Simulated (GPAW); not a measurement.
```cif
data_hfs2
_symmetry_space_group_name_H-M 'P-3m1'
_symmetry_Int_Tables_number 164
_cell_length_a 3.6397
_cell_length_b 3.6397
_cell_length_c 6.0556
_cell_angle_alpha 90.000
_cell_angle_beta 90.000
_cell_angle_gamma 120.000
_cell_volume 69.47
loop_
_atom_site_label
_atom_site_type_symbol
_atom_site_symmetry_multiplicity
_atom_site_Wyckoff_symbol
_atom_site_fract_x
_atom_site_fract_y
_atom_site_fract_z
_atom_site_occupancy
Hf1 Hf 1 a 0.00000 0.00000 0.00000 1
S1 S 2 d 0.33333 0.66667 0.23605 1
_calc_subject 'Dielectric function and optical constants of HfS2'
_calc_method 'DFT, PBE, plane-wave PAW (GPAW data sets), scalar-relativistic, RPA, optical limit (and 2 further levels or steps)'
_calc_program 'GPAW 26.7.0'
_calc_settings_of_one_run 'response mesh 12×12×5, line width 0.15 eV, local field cutoff 50 eV, cutoff 500 eV, RPA kernel'
_calc_cost '3 runs, 2.8 min in all on 1 thread of Arm Neoverse V1, shared host (the runs of this entry)'
_calc_notes 'In this version of GPAW the matrix elements of the optical limit are incomplete, which can lower ε − 1 by up to a tenth where first-row anions or d states rule, and shift it by more in d metals. Excitons and phonon-assisted transitions are missing; PBE gaps are as a rule too small, which pulls the onset down and ε∞ up. Distinct maxima of Im ε, read by a parabola through the highest points, lie at 2.59 eV (14), 3.12 eV (10) and 6.34 eV (8.0) for E ∥ x. Spin-orbit coupling is left out although heavy atoms are present.'
_calc_electronic_dielectric_constant_eps_infinity_mean_over_x_y_and_z_by_symmetry_where_fewer_were_run_rpa '7.06'
_calc_main_peak_of_im_epsilon_first_axis '2.59 eV'
```

[Machine, clock and banner lines and Python warnings are left out of the logs.]

[Logs are printed without paths, hosts, clocks, repeated set-up lines and the standing remarks that a program may print on its own settings, such as how far it seeks lower states.]

[Hosts, paths, dates, database ids (printed as entryN), source tags and the programs' standing remarks are cut or masked in the printed files.]
